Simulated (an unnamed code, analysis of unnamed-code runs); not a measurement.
# BP (F-43m):B_i (6-fold void), thermodynamic levels from a 54-atom cell

Aim: at which Fermi levels does B_i (6-fold void) in BP (F-43m) change its charge? The model is a cell of 54 host atoms with 1 B put in.

Program: the unnamed code. Level of theory: place-levels on PBE runs: charge-transition levels and formation energies with image-charge correction and potential alignment at the atomic sites; PAW set soft_1. Results are calculated unless marked as measured.

## (1) The structure

The cell holds 55 atoms: 28 B and 27 P. Cell: a = 9.648 Å, b = 9.648 Å, c = 9.648 Å, α = 60.0°, β = 60.0°, γ = 60.0°. It derives from BP (space group F-43m). Nearest the centre at fractional (0.792, 0.125, 0.292): B55 at 0.00 Å, P38 at 1.89 Å, B3 at 1.89 Å, B45 at 1.89 Å, P50 at 1.89 Å, P20 at 1.89 Å, B39 at 1.89 Å, P52 at 2.95 Å.

Coordinates:

```xyz
55
Lattice="0.0000 6.8221 6.8221 6.8221 0.0000 6.8221 6.8221 6.8221 0.0000" Properties=species:S:1:pos:R:3 pbc="T T T"
B     0.0000    0.0000    0.0000
P     3.4111    3.4111    3.4111
B     2.2740    2.2740    0.0000
P     5.6851    5.6851    3.4111
B     4.5481    4.5481    0.0000
P     7.9592    7.9592    3.4111
B     2.2740    0.0000    2.2740
P     5.6851    3.4111    5.6851
B     4.5481    2.2740    2.2740
P     7.9592    5.6851    5.6851
B     6.8221    4.5481    2.2740
P    10.2332    7.9592    5.6851
B     4.5481    0.0000    4.5481
P     7.9592    3.4111    7.9592
B     6.8221    2.2740    4.5481
P    10.2332    5.6851    7.9592
B     9.0962    4.5481    4.5481
P    12.5073    7.9592    7.9592
B     0.0000    2.2740    2.2740
P     3.4111    5.6851    5.6851
B     2.2740    4.5481    2.2740
P     5.6851    7.9592    5.6851
B     4.5481    6.8221    2.2740
P     7.9592   10.2332    5.6851
B     2.2740    2.2740    4.5481
P     5.6851    5.6851    7.9592
B     4.5481    4.5481    4.5481
P     7.9592    7.9592    7.9592
B     6.8221    6.8221    4.5481
P    10.2332   10.2332    7.9592
B     4.5481    2.2740    6.8221
P     7.9592    5.6851   10.2332
B     6.8221    4.5481    6.8221
P    10.2332    7.9592   10.2332
B     9.0962    6.8221    6.8221
P    12.5073   10.2332   10.2332
B     0.0000    4.5481    4.5481
P     3.4111    7.9592    7.9592
B     2.2740    6.8221    4.5481
P     5.6851   10.2332    7.9592
B     4.5481    9.0962    4.5481
P     7.9592   12.5073    7.9592
B     2.2740    4.5481    6.8221
P     5.6851    7.9592   10.2332
B     4.5481    6.8221    6.8221
P     7.9592   10.2332   10.2332
B     6.8221    9.0962    6.8221
P    10.2332   12.5073   10.2332
B     4.5481    4.5481    9.0962
P     7.9592    7.9592   12.5073
B     6.8221    6.8221    9.0962
P    10.2332   10.2332   12.5073
B     9.0962    9.0962    9.0962
P    12.5073   12.5073   12.5073
B     2.8426    7.3907    6.2536
```

Known beforehand: the electronic dielectric constant, 9.31, and the static one, 9.42, computed on the host (DFPT, PBEsol, on the r2SCAN cell), and a cell off the functional's own equilibrium shifts the ionic part.

The cell's shortest repeat is 9.6 Å.

## (2) What was run first

Levels follow from differences of total energies between charge states, each relaxed by itself.

Each atom starts 0.05 Å or so off its site in a random direction: a symmetric start keeps its symmetry, and would miss off-centre moves and Jahn–Teller distortions. Forces are taken at the zone centre alone. The cell holds 1 electron fewer than the neutral one, with a uniform background that keeps it neutral on the whole.

The sampling was tested on the host first: at the k-points planned (1x1x1 Gamma-centred) its energy lies 0.311 eV an atom from the dense-mesh value, so the final energies take a denser sampling.

One of the inputs; charge, spin and start change from state to state.

qp1.relax_smeared/input.yaml reads:

```yaml
crystal:
  lattice:
    - [0.0, 2.27404919, 2.27404919]
    - [2.27404919, 0.0, 2.27404919]
    - [2.27404919, 2.27404919, 0.0]
  atoms:
    - { symbol: B, position: [0.0, 0.0, 0.0] }
    - { symbol: P, position: [0.75, 0.75, 0.75] }
  supercell: [3, 3, 3]
  defects:
    - { interstitial: { symbol: B, position: [0.791667, 0.125, 0.291667] } }
total_charge: 1
basis:
  ecutwfc: 420
  xc_grid: 2
hamiltonian:
  xc: pbe
  pseudopotentials: { kind: paw, paw: { folder: soft_1 } }
kpoints:
  mp_grid: { grid: [1, 1, 1] }
scf:
  occupations: { method: fermi_dirac, width: 0.01 }
  max_iter: 80
output:
  forces: true
  charged_corrections: { epsilon: 9.31, static_epsilon: 9.42 }
relax:
  f_tol: 0.01
  max_steps: 80
  random_displacement: { amplitude: 0.05, seed: 1397 }
checkpoint:
  write: "../qp1.relax_smeared.run"
  compress: false
  write_wavefunctions: true
  write_every: 100000
```

Run with:

```
dft run input.yaml --threads 4 --pin off --max-ram 7536MiB --backend cpu --events-out ev --progress --plain --runs-dir out
```

Defect states can disperse in a cell of this size, so the energy is taken again at a 2×2×2 shifted mesh, on the relaxed structure.

The run of this state that the levels use, under PBE:

qp1.point/input.yaml reads:

```yaml
crystal:
  checkpoint: "../qp1.relax_smeared.run"
  host: checkpoint
total_charge: 1
basis:
  ecutwfc: 420
  xc_grid: 2
hamiltonian:
  xc: pbe
  pseudopotentials: { kind: paw, paw: { folder: soft_1 } }
kpoints:
  mp_grid: { grid: [2, 2, 2], shift: [0.5, 0.5, 0.5] }
scf:
  occupations: { method: fermi_dirac, width: 0.01 }
  max_iter: 80
output:
  forces: true
  eigenvalues: true
  charged_corrections:
    epsilon: 9.31
    static_epsilon: 9.42
    defect_position: [0.791667, 0.125, 0.291667]
  eigenstates: { localisation: true }
  populations: true
  band_densities: [{ bands: [v1, v1] }, { bands: [c1, c1] }]
  write_density: true
  write_potential: true
  volumetric_format: npy
checkpoint:
  read: "../qp1.relax_smeared.run"
  write: "../qp1.point.run"
  compress: false
  write_wavefunctions: false
  write_every: 100000
```

Relaxations under PBE at the zone centre alone; times on 4 threads of Arm Neoverse V1, shared host:

```
charge  moment (μB)  occupations    outcome  steps  largest displacement against the far atoms (Å)  time
     0            1  fermi-dirac  converged      8                                            0.22  62 s
    +1            0  fermi-dirac  converged     26                                            0.71  82 s
```

Single points under PBE at a 2×2×2 shifted mesh; times on 4 threads of Arm Neoverse V1, shared host:

```
charge  moment (μB)  occupations    outcome  time
     0            1  fermi-dirac  converged  92 s
    +1            0  fermi-dirac  converged  40 s
```

Distances (Å) from B55 to the nearest atoms after relaxation with PBE:

```
charge  moment (μB)      1.      2.      3.      4.      5.      6.
     0            1  B 1.76  B 1.77  B 1.77  P 1.99  P 1.99  P 1.99
    +1            0  B 1.79  B 1.79  B 1.79  P 2.20  P 2.20  P 2.20
```

## (3) place-levels, PBE

A charged cell interacts with its images and the background, and its potential has another zero than the host's. place-levels removes the first by a point-charge model, screened by the static dielectric constant since the ions have relaxed around the charge, and the second by comparing potentials at atoms far from the defect.

The host is a run of the defect-free crystal in the same cutoffs, grids and k-points, so that basis and sampling errors cancel in part in the differences. The host is run in a cell of 2 atoms on a matching mesh. Its band edges are searched through the zone by a band path, so the gap is smaller than, or equal to, that on the mesh. Chemical potentials are energies per atom of B (alpha-rhombohedral (B12)), run with the same functional and cutoff.

levels.point.yaml reads:

```yaml
host:
  run: host.point.run
states: [q0_M1.point.run, qp1.point.run]
geometry_from:
  q0_M1.point.run: q0_M1.relax_smeared.run
  qp1.point.run: qp1.relax_smeared.run
chemical_potentials:
  B:
    energy: -155.916057
    dataset: <sha256 of the dataset>
epsilon: 9.31
static_epsilon: 9.42
vertical:
  - { from: qp1.point.run, to: qp1.point_neutral.run }
```

Run with:

```
dft place-levels levels.point.yaml -- --threads 4 --pin off --max-ram 7536MiB
```

Numbers of over 12 decimals in the logs are rounded to 6 here.

Output:

```text
[... repeated set-up lines and file paths are left out, and long positions are rounded to six places ...]
(+1/0) 0.643 eV above the valence edge, 0.605 eV under the conduction edge
formation energy of charge +1: +5.912 eV with the Fermi level at the valence edge
formation energy of charge 0: +6.554 eV with the Fermi level at the valence edge
vertical +1 to 0: no energy, since no alignment is typed
  the change from vertical[0].from (qp1.point.run) to vertical[0].to (qp1.point_neutral.run): by its potential at epsilon 9.31 it stands at 0.765 0.097 0.298, with an rms radius of about 3.5 Å (2.2 2.2 1.7 Å across the planes of the cell's vectors); [...]
  edges by pbe, gap 1.248 eV; the host is sampled to repeats of 19.30 Å
  the defect's cells are sampled to repeats of 19.30 Å, like sampling
  charge +1: -24795.2641 eV with its correction of +0.397 eV, at epsilon 9.42, aligned at sites: +0.1398 eV, mean over 16 atomic sites at or beyond 4.82 Å from the defect at [0.7917, 0.1250, 0.2917], with +0.013014 for the charge's moments and without [...]
  charge 0: +0.000 eV for its dipole among its images, +0.005 omitted
  of states[1] (qp1.point.run): it parts from the run at its places by a charge that spreads by about 2.2 Å along one vector (1.4 Å or more is wide), by its potential at epsilon 9.31, taken for that of held ions (one typed too small widens it), where the cell [...]
  of states[0] (q0_M1.point.run): its alignment with the host at atomic sites is doubtful: the mean over the far sites moves by -0.0529 eV from their farther parts to their nearer, more than 0.05 eV. [...]
  of vertical[0].from (qp1.point.run): it parts from the run at its places by a charge that spreads by about 2.2 Å along one vector (1.4 Å or more is wide), by its potential at epsilon 9.31, taken for that of held ions (one typed too small widens it), where [...]
  vertical[0].to (qp1.point_neutral.run): levels filled in part (TS 0.005 eV): its energy is of no whole electron's
  of vertical[0].to (qp1.point_neutral.run): its moments are held at its close (magnetization.spin_locking), by a field of 0.045 eV a Bohr magneton, and its energy and levels are of the state that this holds: a run that lets them go can end lower
```

Elapsed: 0.21 s, on 4 threads of Arm Neoverse V1, shared host.

Levels between the charges placed, in eV above the valence top:

```
     gap (eV)  (+1/0)
PBE      1.25    0.64
```

Corrections by state:

```
charge  moment (μB)  image terms and alignment (eV)  band filling (eV)  ε used  over the lowest of its charge, as the program ranks them, band filling apart (eV)
    +1          0.0                           0.397                  -    9.42                                                                              0.000
     0          1.0                           0.000                  -       -                                                                              0.000
```

The charged structures listed were also run neutral, and place-levels reads from each pair, by the potential or the spins, how wide the charge is by which they differ; that can be the carrier of either run.

```
charge  rms radius (Å)  spread where it is widest against the cell (Å)  wide from (Å)  reading
    +1             3.5                                            2.16           1.36     wide
```

The neutral runs of these pairs need not share the spin of the lowest neutral state, and very wide values only mean spread over the cell.

From the program's caveats on the states, each cut to its opening words:

- charge +1: it parts from the run at its places by a charge that spreads by about 2.2 Å along one vector (1.4 Å or more is wide), by its potential at epsilon 9.31, taken [...]
- charge +1: its alignment with the host at atomic sites is doubtful: the mean over the far sites moves by -0.0544 eV from their farther parts to their nearer, more than [...]
- charge +1: the host's ions (past the first shell or, of a walk that freed a part, those that it held) aren't shown at rest: they stand up to 0.060 Å off their sites, 8.59 [...]
- charge 0 (1 μB): its alignment with the host at atomic sites is doubtful: the mean over the far sites moves by -0.0529 eV from their farther parts to their nearer, more than [...]
- charge 0 (1 μB): its moments are held at its close (magnetization.spin_locking), by a field of 0.215 eV a Bohr magneton, and its energy and levels are of the state that this [...]

Chemical potentials of the elements' reference phases, run alike. Formation energies (elemental references), with the Fermi level at the valence top and at the conduction bottom (gap 1.25 eV):

```
charge  at valence top (eV)  at conduction bottom (eV)  correction included (eV)
    +1                 5.91                       7.16                      0.40
     0                 6.55                       6.55                      0.00
```

```
Fermi level (eV)  lowest formation energy (eV)
            0.00                          5.91
            0.11                          6.03
            0.23                          6.14
            0.34                          6.25
            0.45                          6.37
            0.57                          6.48
            0.68                          6.55
            0.79                          6.55
            0.91                          6.55
            1.02                          6.55
            1.13                          6.55
            1.25                          6.55
```

## (4) Summary of results

```
gap of the host                                                             : 1.25 eV (PBE)
level (plus 1/0)                                                            : 0.64 eV above the valence top
lowest of the charges placed, just above the valence top (0.02 eV)          : +1
lowest of the charges placed, just below the conduction bottom (0.02 eV)    : 0
lowest formation energy at mid-gap of the charges run, elemental references : 6.54 eV
```

In words: Of the charges placed (0 and +1), the lowest changes at 0.64 eV (+1/0) above the valence top, in a gap of 1.25 eV. Charges above +1 and below 0 were not placed, so these runs say nothing of levels that involve them. States placed: +1 at 0 μB; 0 at 1 μB. Other spin states or structures, where not listed, weren't placed. The program doubts the alignment of potentials for at least one state, a sign that the cell is small. Limits: PBE makes the gap too small and tends to spread out bound carriers; force components of up to 0.89 eV/Å remain in a run at the final settings.

[Logs are printed without paths, hosts, clocks, repeated set-up lines and the standing remarks that a program may print on its own settings, such as how far it seeks lower states.]

[Hosts, paths, dates, database ids (printed as entryN), source tags and the programs' standing remarks are cut or masked in the printed files.]

[Where a table of states has a column of steps, it counts the stored structures, which are thinned; the runs took as many ionic steps or more.]

[A defect's name tells the site on which it was built; relaxed atoms can leave that site.]

[For some hosts the program warned that the k-mesh of the response run may be too coarse for force constants and the static dielectric constant; such warnings are not shown here.]
